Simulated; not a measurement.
```xyz
2
Lattice="0.000 3.509 3.509 3.509 0.000 3.509 3.509 3.509 0.000" Properties=species:S:1:pos:R:3 pbc="T T T" subject="RbBr (Fm-3m): from the cell to its phonons" method="DFT PBE, scalar-relativistic, plane waves, PAW" program="unnamed code" settings_of_one_run="cutoff 420 eV, 8×8×8 k-mesh, 4×4×4 q-mesh, fixed occupations" cost="4 runs, 90 s in all on 4 threads of Arm Neoverse V2, shared host (the runs of this entry)" notes="The database entry behind the starting cell differs from later determinations by our own check (about 0.5 % short). With the macroscopic field of the longitudinal modes the top of the zone-centre spectrum lies at 116 cm⁻¹, against 76 cm⁻¹ without it. These are harmonic frequencies at zero temperature: anharmonic shifts, linewidths and thermal expansion are left out." space_group_after_relaxation_within_0p01_a="Fm-3m" volume_per_atom="43.2 Å³" gap_on_the_k_mesh="4.19 eV" highest_optical_mode_at_the_zone_centre_no_lo_to_term="76.1 cm⁻¹" top_of_the_zone_centre_spectrum_with_the_field="116 cm⁻¹" lowest_optical_zone_centre_mode="76.1 cm⁻¹" mean_high_frequency_dielectric_constant="2.46" mean_static_dielectric_constant="5.69" largest_born_charge_third_of_the_trace="1.16 e" lowest_mode_on_the_q_mesh_acoustic_modes_at_gamma_apart="23.9 cm⁻¹" highest_frequency_on_the_path_or_at_a_solved_wavevector="116 cm⁻¹" zero_point_energy_per_atom="11.8 meV" heat_capacity_at_300_k="24.7 J/(mol atoms K)" vibrational_entropy_at_300_k="56.1 J/(mol atoms K)" debye_temperature_second_moment="123 K" imaginary_modes_on_the_4x4x4_q_mesh="none"
Rb    0.000    0.000    0.000
Br    3.509    3.509    3.509
```

[Logs are printed without paths, hosts, clocks, repeated set-up lines and the standing remarks that a program may print on its own settings, such as how far it seeks lower states.]

[Hosts, paths, dates, database ids (printed as entryN), source tags and the programs' standing remarks are cut or masked in the printed files.]
